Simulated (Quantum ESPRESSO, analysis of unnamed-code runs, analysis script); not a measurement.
Records of electronic-structure calculations. Some values are withheld and marked by numbers in brackets.

## Li2O (Fm-3m):V_O, transition levels from a 81-atom cell (Quantum ESPRESSO)

The cell holds 80 atoms: 54 Li and 26 O. Cell: a = 9.719 Å, b = 9.719 Å, c = 9.719 Å, α = 60.0°, β = 60.0°, γ = 60.0°. It derives from Li2O (space group Fm-3m). Nearest the centre at fractional (0.667, 0.333, 0.667): Li31 at 2.16 Å, Li44 at 2.16 Å, Li40 at 2.16 Å, Li62 at 2.16 Å, Li34 at 2.16 Å, Li68 at 2.16 Å, Li71 at 2.17 Å, Li58 at 2.17 Å. The cell carries charge +1.

- method: Quantum ESPRESSO plane-wave DFT, PBEsol, GBRV 1.5 PBEsol potentials; relaxation of all atoms of a defect supercell at fixed charge in a uniform background (and 2 further levels or steps)
- program: Quantum ESPRESSO 7.5 and analysis script
- settings of one run: k points one point (1/4, 1/4, 1/4), cutoff 544.228 eV, 163 bands, potential files O: o_pbesol_v1.2.uspp.F.UPF, Li: li_pbesol_v1.4.uspp.F.UPF, valence O: 6.0, Li: 3.0 e, potential kinds O: us, Li: us, pp set GBRV 1.5 PBEsol, ecut scale 0.9, cell from relaxed with Quantum ESPRESSO at this level in an earlier run
- cost: 3 runs, 5.4 min in all on 4 MPI ranks of Arm Neoverse V2, shared host (the runs of this entry)
- notes: The cell carries charge +1 in a uniform background. The program’s warnings: SCF correction compared to forces is large and the system is metallic, specify occupations. Limits: one k-point off the zone centre stands for the whole zone; PBEsol makes the gap too small and tends to spread out bound carriers.
- gap of the host: [1]
- level (plus 2/plus 1): 1.24 eV above the valence top
- level (plus 1/0): 2.53 eV above the valence top
- formation energy at charge plus 2, Fermi level at the valence top, the exchanged atoms from their elements: 2.84 eV
- formation energy at charge plus 1, Fermi level at the valence top, the exchanged atoms from their elements: 4.07 eV
- formation energy at charge 0, Fermi level at the valence top, the exchanged atoms from their elements: 6.61 eV

Q: Give the missing entries.

[1] gap of the host (Li2O): 4.89 eV. With Quantum ESPRESSO, V_O has (+2/+1) at 1.24 and (+1/0) at 2.53 eV above the valence top, in a gap of 4.89 eV (charges 0 to +2 were run).

[Hosts, paths, dates, database ids (printed as entryN), source tags and the programs' standing remarks are cut or masked in the printed files.]
